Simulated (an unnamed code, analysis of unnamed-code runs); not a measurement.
# Migration in BaPdF4 (I4/mcm): Ba_i by the interstitialcy path, charge +2

Aim: the barrier of one jump in BaPdF4 (I4/mcm) at charge +2: Ba_i by the interstitialcy path. The model is a cell of 48 host atoms with 1 Ba put in; Ba is the atom that moves.

Calculated with the unnamed code; plane-wave PAW DFT, PBEsol; nudged elastic band between two relaxed defect structures at fixed charge in a uniform background.

This is a report of a sequence of runs, with most program output left out.

### Step 1. Starting point

The cell holds 49 atoms: 9 Ba, 8 Pd and 32 F. Its edges and angles: a = 8.703 Å, b = 8.703 Å, c = 10.767 Å, α = 90.0°, β = 90.0°, γ = 90.0°. It derives from BaPdF4 (space group I4/mcm). Nearest the centre at fractional (0.046, 0.022, 0.875): Ba1 at 1.42 Å, Ba49 at 1.42 Å, F30 at 2.02 Å, F21 at 2.02 Å, F28 at 2.64 Å, F47 at 2.64 Å, Pd13 at 2.99 Å, F41 at 3.25 Å. The cell carries charge +2.

The cell's shortest repeat is 8.7 Å.

### Step 2. Relaxation of the start point, charge +2

A barrier is counted from a minimum, so both ends are relaxed first. Small random displacements break the symmetry of the ideal sites, so that the defect can distort if it gains by it. The charge of +2 is set by the electron count, and a uniform background keeps the cell neutral. A width of 0.01 eV lets levels that lie close at the Fermi energy share an electron.

A first try with fixed occupations did not converge, so this run has a small smearing.

Contents of qp2.start_smeared/input.yaml:

```yaml
crystal:
  lattice:
    - [6.15406129, 6.15406129, 0.0]
    - [-6.15406129, 6.15406129, 0.0]
    - [0.0, 0.0, 10.76708783]
  atoms:
    - { symbol: Ba, position: [0.0, 0.0, 0.75] }
    - { symbol: Ba, position: [0.0, 0.5, 0.25] }
    - { symbol: Ba, position: [0.5, 0.0, 0.25] }
    - { symbol: Ba, position: [0.5, 0.5, 0.75] }
    - { symbol: Ba, position: [0.0, 0.0, 0.25] }
    - { symbol: Ba, position: [0.0, 0.5, 0.75] }
    - { symbol: Ba, position: [0.5, 0.0, 0.75] }
    - { symbol: Ba, position: [0.5, 0.5, 0.25] }
[... 37 atom lines left out ...]
    - { symbol: F, position: [0.25, 0.58908029, 0.87128343] }
    - { symbol: F, position: [0.75, 0.08908029, 0.87128343] }
    - { symbol: F, position: [0.75, 0.58908029, 0.37128343] }
    - { symbol: Ba, position: [0.09124, 0.043228, 1.0] }
total_charge: 2
basis:
  ecutwfc: 420
  xc_grid: 2
hamiltonian:
  xc: pbesol
kpoints:
  mp_grid: { grid: [1, 1, 1] }
scf:
  occupations: { method: fermi_dirac, width: 0.01 }
  max_iter: 60
output:
  forces: true
relax:
  f_tol: 0.015
  max_steps: 70
  random_displacement: { amplitude: 0.03, seed: 5714 }
```

Run with:

```bash
dft run input.yaml --threads 4 --pin off --max-ram 7536MiB --backend cpu --events-out ev --progress --plain --runs-dir out
```

Wall time 56 s (4 threads of Arm Neoverse V2, shared host); peak memory 0.99 GiB.

The steps of the relaxation:

```
step  energy less that of the first step (eV)  largest force component (eV/Å)
   1                                   0.0000                          8.2083
   2                                  -3.5084                          4.1083
   3                                  -5.0880                          2.1599
   4                                  -5.8335                          1.1298
   5                                  -6.3253                          0.5155
   6                                  -6.4450                          0.0468
   7                                  -6.4451                          0.0480
   8                                  -6.4454                          0.0269
   9                                  -6.4466                          0.0031
  10                                  -6.4466                          0.0031
```

The atoms that moved most (Å, from the sites as typed, ahead of the random displacement):

```
atom      dx      dy      dz  length
Ba49  -0.289  -0.811   0.000   0.861
 Ba5   0.005   0.018   0.645   0.646
 Ba1   0.005   0.018  -0.645   0.645
 F47   0.050   0.177  -0.030   0.187
 F43   0.050   0.177   0.030   0.187
 F17   0.167  -0.027   0.030   0.171
 F21   0.166  -0.027  -0.029   0.171
 F36  -0.155   0.060   0.030   0.169
```

Neighbours of Ba49 at the end:

| atom | distance (Å) |
| --- | --- |
| F36 | 2.620 |
| F28 | 2.620 |
| F38 | 2.620 |
| F30 | 2.620 |
| F17 | 2.620 |
| F47 | 2.620 |
| F43 | 2.620 |
| F21 | 2.620 |

This step gave:

```yaml
free_energy: -133682.4506 eV
largest_move_from_the_ideal_geometry_of_this_structure_a_common_shift_of_the_far_atoms_taken_out: 0.8613 Å
```

The relaxation gained 6.447 eV and ended with a largest force component of 0.0031 eV/Å.

### Step 3. Relaxation of the end point, charge +2

The end point is relaxed in the same cell and settings, so that the two energies compare.

Contents of qp2.end/input.yaml:

```yaml
crystal:
  lattice:
    - [6.15406129, 6.15406129, 0.0]
    - [-6.15406129, 6.15406129, 0.0]
    - [0.0, 0.0, 10.76708783]
  atoms:
    - { symbol: Ba, position: [-0.0432, -0.0912, 0.5] }
    - { symbol: Ba, position: [0.0, 0.5, 0.25] }
[... 7 atom lines left out ...]
    - { symbol: Pd, position: [0.25, 0.75, 0.0] }
    - { symbol: Pd, position: [0.75, 0.25, 0.0] }
[... 1 atom line left out ...]
    - { symbol: Pd, position: [0.25, 0.25, 0.0] }
[... 3 atom lines left out ...]
    - { symbol: F, position: [0.08908029, 0.25, 0.12871657] }
[... 3 atom lines left out ...]
    - { symbol: F, position: [0.08908029, 0.25, 0.87128343] }
[... 6 atom lines left out ...]
    - { symbol: F, position: [0.91091971, 0.75, 0.87128343] }
[... 1 atom line left out ...]
    - { symbol: F, position: [0.25, 0.91091971, 0.87128343] }
[... 4 atom lines left out ...]
    - { symbol: F, position: [0.91091971, 0.25, 0.62871657] }
[... 2 atom lines left out ...]
    - { symbol: F, position: [0.25, 0.91091971, 0.12871657] }
[... 2 atom lines left out ...]
    - { symbol: F, position: [0.25, 0.08908029, 0.62871657] }
[... 5 atom lines left out ...]
    - { symbol: F, position: [0.75, 0.08908029, 0.87128343] }
[... 1 atom line left out ...]
    - { symbol: Ba, position: [0.0, 0.0, 0.75] }
total_charge: 2
basis:
  ecutwfc: 420
  xc_grid: 2
hamiltonian:
  xc: pbesol
kpoints:
  mp_grid: { grid: [1, 1, 1] }
scf:
  occupations: { method: fermi_dirac, width: 0.01 }
  max_iter: 60
output:
  forces: true
relax:
  f_tol: 0.015
  max_steps: 70
  random_displacement: { amplitude: 0.03, seed: 5714 }
```

Wall time 50 s (4 threads); peak memory 1 GiB; 3.1 min of CPU time.

The steps of the relaxation:

```
step  energy less that of the first step (eV)  largest force component (eV/Å)
   1                                   0.0000                          7.3665
   2                                  -3.1051                          3.6606
   3                                  -4.5697                          1.8820
   4                                  -5.2801                          0.9346
   5                                  -5.7031                          0.2982
   6                                  -5.7666                          0.0342
   7                                  -5.7675                          0.0082
```

The atoms that moved most (Å, from the sites as typed, ahead of the random displacement):

| atom | dx | dy | dz | length |
| --- | --- | --- | --- | --- |
| Ba1 | -0.288 | 0.808 | 0.000 | 0.858 |
| Ba5 | 0.005 | -0.015 | -0.646 | 0.646 |
| Ba49 | 0.005 | -0.014 | 0.645 | 0.645 |
| F27 | 0.053 | -0.176 | -0.030 | 0.187 |
| F35 | 0.053 | -0.176 | 0.030 | 0.186 |
| F32 | 0.164 | 0.027 | -0.030 | 0.169 |
| F40 | 0.164 | 0.028 | 0.030 | 0.169 |
| F41 | -0.153 | -0.064 | 0.030 | 0.169 |

Neighbours of Ba49 at the end:

```csv
atom,distance (Å)
F21,2.526
F30,2.526
F47,2.526
F28,2.526
F41,2.921
F35,2.921
F40,2.926
F18,2.926
```

Read from the output:

```yaml
free_energy: -133682.4505 eV
largest_move_from_the_ideal_geometry_of_this_structure_a_common_shift_of_the_far_atoms_taken_out: 0.8764 Å
```

The relaxation gained 5.768 eV and ended with a largest force component of 0.0082 eV/Å. The end lies within 1 meV of the start.

### Step 4. Nudged elastic band, charge +2

5 movable images are laid between the ends on straight lines. Each image feels the true force across the path and a spring force along it. The highest image is set to climb to the top of the path.

This step: plane-wave PAW DFT, PBEsol; nudged elastic band between two relaxed defect structures at fixed charge in a uniform background.

Contents of qp2.neb/input.yaml:

```yaml
crystal:
  lattice:
    - [6.15406129, 6.15406129, 0.0]
    - [-6.15406129, 6.15406129, 0.0]
    - [0.0, 0.0, 10.76708783]
  atoms:
    - { symbol: Ba, position: [0.0018668, 0.00089822, 0.68998464] }
    - { symbol: Ba, position: [0.0018767, 0.50087516, 0.24512493] }
    - { symbol: Ba, position: [0.50186927, 0.00071442, 0.24513167] }
    - { symbol: Ba, position: [0.50187119, 0.50071336, 0.74208064] }
    - { symbol: Ba, position: [0.00185952, 0.00089756, 0.30983298] }
    - { symbol: Ba, position: [0.00186835, 0.50087368, 0.75465748] }
    - { symbol: Ba, position: [0.50186959, 0.00070706, 0.75466116] }
    - { symbol: Ba, position: [0.50188142, 0.50071034, 0.25768776] }
    - { symbol: Pd, position: [0.25680722, 0.25672307, 0.49989104] }
    - { symbol: Pd, position: [0.25219232, 0.74050894, -0.00011994] }
    - { symbol: Pd, position: [0.75153713, 0.26100969, -0.00010581] }
    - { symbol: Pd, position: [0.74694318, 0.74485787, 0.49989297] }
    - { symbol: Pd, position: [0.26208754, 0.25107899, -9.062e-05] }
    - { symbol: Pd, position: [0.25780679, 0.74587021, 0.49988637] }
    - { symbol: Pd, position: [0.74594103, 0.25574195, 0.49989554] }
    - { symbol: Pd, position: [0.74159474, 0.75042411, -0.00010821] }
    - { symbol: F, position: [0.1004251, 0.2341564, 0.13138375] }
    - { symbol: F, position: [0.0954319, 0.73751902, 0.62686594] }
    - { symbol: F, position: [0.58717383, 0.24571224, 0.62816473] }
    - { symbol: F, position: [0.58175787, 0.74617077, 0.12620127] }
    - { symbol: F, position: [0.1004209, 0.23418852, 0.86844648] }
    - { symbol: F, position: [0.09538466, 0.7374984, 0.37294911] }
    - { symbol: F, position: [0.5870683, 0.24571569, 0.37171149] }
    - { symbol: F, position: [0.58180197, 0.74617408, 0.87354318] }
    - { symbol: F, position: [0.42189088, 0.25524696, 0.87356625] }
    - { symbol: F, position: [0.41661866, 0.75569601, 0.3716412] }
    - { symbol: F, position: [0.90828045, 0.26428625, 0.37289761] }
    - { symbol: F, position: [0.90326334, 0.76740906, 0.8684325] }
    - { symbol: F, position: [0.24684284, 0.41550396, 0.37162922] }
    - { symbol: F, position: [0.23522189, 0.90217834, 0.86841717] }
    - { symbol: F, position: [0.74734814, 0.42082218, 0.8735596] }
    - { symbol: F, position: [0.73851015, 0.90723674, 0.37292489] }
    - { symbol: F, position: [0.42190645, 0.25523189, 0.12623899] }
    - { symbol: F, position: [0.41668354, 0.75572114, 0.62807996] }
    - { symbol: F, position: [0.90838005, 0.26428826, 0.62680873] }
    - { symbol: F, position: [0.90321578, 0.7674336, 0.13138794] }
    - { symbol: F, position: [0.24685038, 0.41559737, 0.62807607] }
    - { symbol: F, position: [0.23523626, 0.90215333, 0.13135628] }
    - { symbol: F, position: [0.74735786, 0.42082537, 0.12622896] }
    - { symbol: F, position: [0.73852849, 0.90726652, 0.62683921] }
    - { symbol: F, position: [0.26530338, 0.09437691, 0.62688321] }
    - { symbol: F, position: [0.25642092, 0.58068704, 0.1262071] }
    - { symbol: F, position: [0.76845582, 0.09935026, 0.13136698] }
    - { symbol: F, position: [0.75685143, 0.58604328, 0.62813214] }
    - { symbol: F, position: [0.26530222, 0.0942953, 0.37296597] }
    - { symbol: F, position: [0.25641994, 0.58070313, 0.87354008] }
    - { symbol: F, position: [0.76847495, 0.0993434, 0.86842978] }
    - { symbol: F, position: [0.75684141, 0.58600938, 0.37168249] }
    - { symbol: Ba, position: [0.00186142, 0.00075789, 0.99991041] }
total_charge: 2
basis:
  ecutwfc: 420
  xc_grid: 2
hamiltonian:
  xc: pbesol
kpoints:
  mp_grid: { grid: [1, 1, 1] }
scf:
  occupations: { method: fermi_dirac, width: 0.01 }
  max_iter: 60
output:
  forces: true
neb:
  images: 5
  f_tol: 0.03
  climbing: true
  initial_path: linear
  max_iterations: 45
  order_check: false
  final_atoms:
    - { symbol: Ba, position: [0.00217621, 0.00075846, 0.50444217] }
    - { symbol: Ba, position: [0.0022111, 0.50110506, 0.25930064] }
[... 7 atom lines left out ...]
    - { symbol: Pd, position: [0.2572473, 0.74508657, 0.00444882] }
    - { symbol: Pd, position: [0.74726532, 0.25697671, 0.00444759] }
[... 1 atom line left out ...]
    - { symbol: Pd, position: [0.25822971, 0.25613511, 0.00444876] }
[... 3 atom lines left out ...]
    - { symbol: F, position: [0.09590411, 0.26467132, 0.13144825] }
[... 3 atom lines left out ...]
    - { symbol: F, position: [0.09569539, 0.26472891, 0.87762465] }
[... 6 atom lines left out ...]
    - { symbol: F, position: [0.90888536, 0.73786659, 0.87755077] }
[... 1 atom line left out ...]
    - { symbol: F, position: [0.26567783, 0.9074079, 0.87743108] }
[... 7 atom lines left out ...]
    - { symbol: F, position: [0.26565123, 0.90762754, 0.13129322] }
[... 2 atom lines left out ...]
    - { symbol: F, position: [0.23550714, 0.09918496, 0.63596382] }
[... 5 atom lines left out ...]
    - { symbol: F, position: [0.73883798, 0.09454414, 0.87753192] }
[... 1 atom line left out ...]
    - { symbol: Ba, position: [0.00237529, 0.00130807, 0.81436191] }
```

Run time: 6.2 min. Hardware: 4 threads; peak memory 3.1 GiB; 16 min of CPU time.

Images along the path:

```csv
image,path (Å),energy (eV),"Ba49: x, y, z (Å)"
0,0.000,0.0000,"0.007, 0.016, 10.766"
1,0.712,0.0760,"0.007, 0.017, 10.540"
2,1.424,0.1626,"0.007, 0.018, 10.311"
3,2.137,0.1167,"0.007, 0.018, 10.033"
4,2.849,0.1632,"0.007, 0.019, 9.578"
5,3.534,0.0701,"0.007, 0.020, 9.071"
6,4.219,0.0001,"0.007, 0.023, 8.768"
```

Numbers from this step:

| Quantity | Value |
| --- | --- |
| free energy | -133682.2874 eV |
| barrier forward | 0.1632 eV |
| barrier backward | 0.1631 eV |
| end less start | 6.62e-5 eV |
| hop length | 1.998 Å |

Track of the atom that was set to move:

```
image  x (Å)  y (Å)  z (Å)  nearest neighbour  distance (Å)
    0  0.007  0.016  10.77                  F          2.62
    1  0.007  0.017  10.54                  F         2.592
    2  0.007  0.018  10.31                  F         2.566
    3  0.007  0.018  10.03                  F         2.544
    4  0.007  0.019  9.578                  F         2.507
    5  0.007   0.02  9.071                  F         2.509
    6  0.007  0.023  8.768                  F         2.526
```

The band met its tolerance of 0.03 eV/Å after 7 iterations, with image 4 on top (the start counts as 0). Ba49, which moves farthest between the ends, has 8 F at 2.62 Å nearest at the start and 4 F at 2.51 Å at the top. The path has 2 maxima, and only the highest was climbed; it lies 0.05 eV above the dip at image 3.

### Step 5. Single point at the start point, PBEsol, denser k-mesh

Three single points on a mesh of more k-points (start, top, end) test the sampling. The start is shown; top and end are run alike.

This step: plane-wave PAW DFT, PBEsol; single point of a defect supercell on a structure of the PBEsol path.

Contents of qp2.start.mesh/input.yaml:

```yaml
crystal:
  lattice:
    - [6.15406129, 6.15406129, 0.0]
    - [-6.15406129, 6.15406129, 0.0]
    - [0.0, 0.0, 10.76708783]
  atoms:
    - { symbol: Ba, position: [0.0018668, 0.00089822, 0.68998464] }
    - { symbol: Ba, position: [0.0018767, 0.50087516, 0.24512493] }
[... 7 atom lines left out ...]
    - { symbol: Pd, position: [0.25219232, 0.74050894, -0.00011994] }
    - { symbol: Pd, position: [0.75153713, 0.26100969, -0.00010581] }
[... 1 atom line left out ...]
    - { symbol: Pd, position: [0.26208754, 0.25107899, -9.062e-05] }
[... 3 atom lines left out ...]
    - { symbol: F, position: [0.1004251, 0.2341564, 0.13138375] }
[... 3 atom lines left out ...]
    - { symbol: F, position: [0.1004209, 0.23418852, 0.86844648] }
[... 6 atom lines left out ...]
    - { symbol: F, position: [0.90326334, 0.76740906, 0.8684325] }
[... 1 atom line left out ...]
    - { symbol: F, position: [0.23522189, 0.90217834, 0.86841717] }
[... 7 atom lines left out ...]
    - { symbol: F, position: [0.23523626, 0.90215333, 0.13135628] }
[... 2 atom lines left out ...]
    - { symbol: F, position: [0.26530338, 0.09437691, 0.62688321] }
[... 5 atom lines left out ...]
    - { symbol: F, position: [0.76847495, 0.0993434, 0.86842978] }
[... 1 atom line left out ...]
    - { symbol: Ba, position: [0.00186142, 0.00075789, 0.99991041] }
total_charge: 2
basis:
  ecutwfc: 420
  xc_grid: 2
hamiltonian:
  xc: pbesol
kpoints:
  mp_grid: { grid: [2, 2, 2], shift: [0.5, 0.5, 0.5] }
scf:
  occupations: { method: fermi_dirac, width: 0.01 }
  max_iter: 60
output:
  forces: true
  eigenvalues: true
checkpoint:
  write: "../qp2.start.mesh.run"
  compress: false
  write_wavefunctions: false
  write_every: 100000
```

Run time: 63 s. Hardware: 4 threads; peak memory 3.9 GiB.

Numbers from this step:

```
free energy : -133682.4206 eV
```

### Step 6. Barrier from single points, PBEsol, denser k-mesh

Analysis of the runs above: barrier from PBEsol single points on the PBEsol path.

It gives:

- barrier forward: 0.1589 eV
- barrier backward: 0.1588 eV
- end less start: 1.05e-4 eV

This gives 0.159 eV against the band's 0.163 eV (backward 0.159 against 0.163 eV), so the sampling was enough for this path.

### Step 7. Single point at the start point, r2SCAN

Three single points with a meta-GGA, at its higher cutoff of 500 eV, show what it does to the barrier on the path found. The start is shown; top and end are run alike.

This step: plane-wave PAW DFT, r2SCAN; single point of a defect supercell on a structure of the PBEsol path.

qp2.start.r2scan/input.yaml, as its differences from qp2.start.mesh/input.yaml of step 5:

```diff
@@ -31,8 +31,8 @@
 basis:
-  ecutwfc: 420
+  ecutwfc: 500
   xc_grid: 2
 hamiltonian:
-  xc: pbesol
+  xc: r2scan
 kpoints:
-  mp_grid: { grid: [2, 2, 2], shift: [0.5, 0.5, 0.5] }
+  mp_grid: { grid: [1, 1, 1] }
 scf:
@@ -44,3 +44,3 @@
 checkpoint:
-  write: "../qp2.start.mesh.run"
+  write: "../qp2.start.r2scan.run"
   compress: false
```

It took 15 s on 4 threads; peak memory 1.3 GiB; 54 s of CPU time.

Read from the output:

```
free energy : -135539.4441 eV
```

### Step 8. Barrier from single points, r2SCAN

Analysis of the runs above: barrier from r2SCAN single points on the PBEsol path.

It gives:

| Property | Result |
| --- | --- |
| barrier forward | 0.1708 eV |
| barrier backward | 0.1695 eV |
| end less start | 0.001322 eV |

This gives 0.171 eV against the band's 0.163 eV.

(Part 1 of 2 ends here.)

[Logs are printed without paths, hosts, clocks, repeated set-up lines and the standing remarks that a program may print on its own settings, such as how far it seeks lower states.]

[Hosts, paths, dates, database ids (printed as entryN), source tags and the programs' standing remarks are cut or masked in the printed files.]
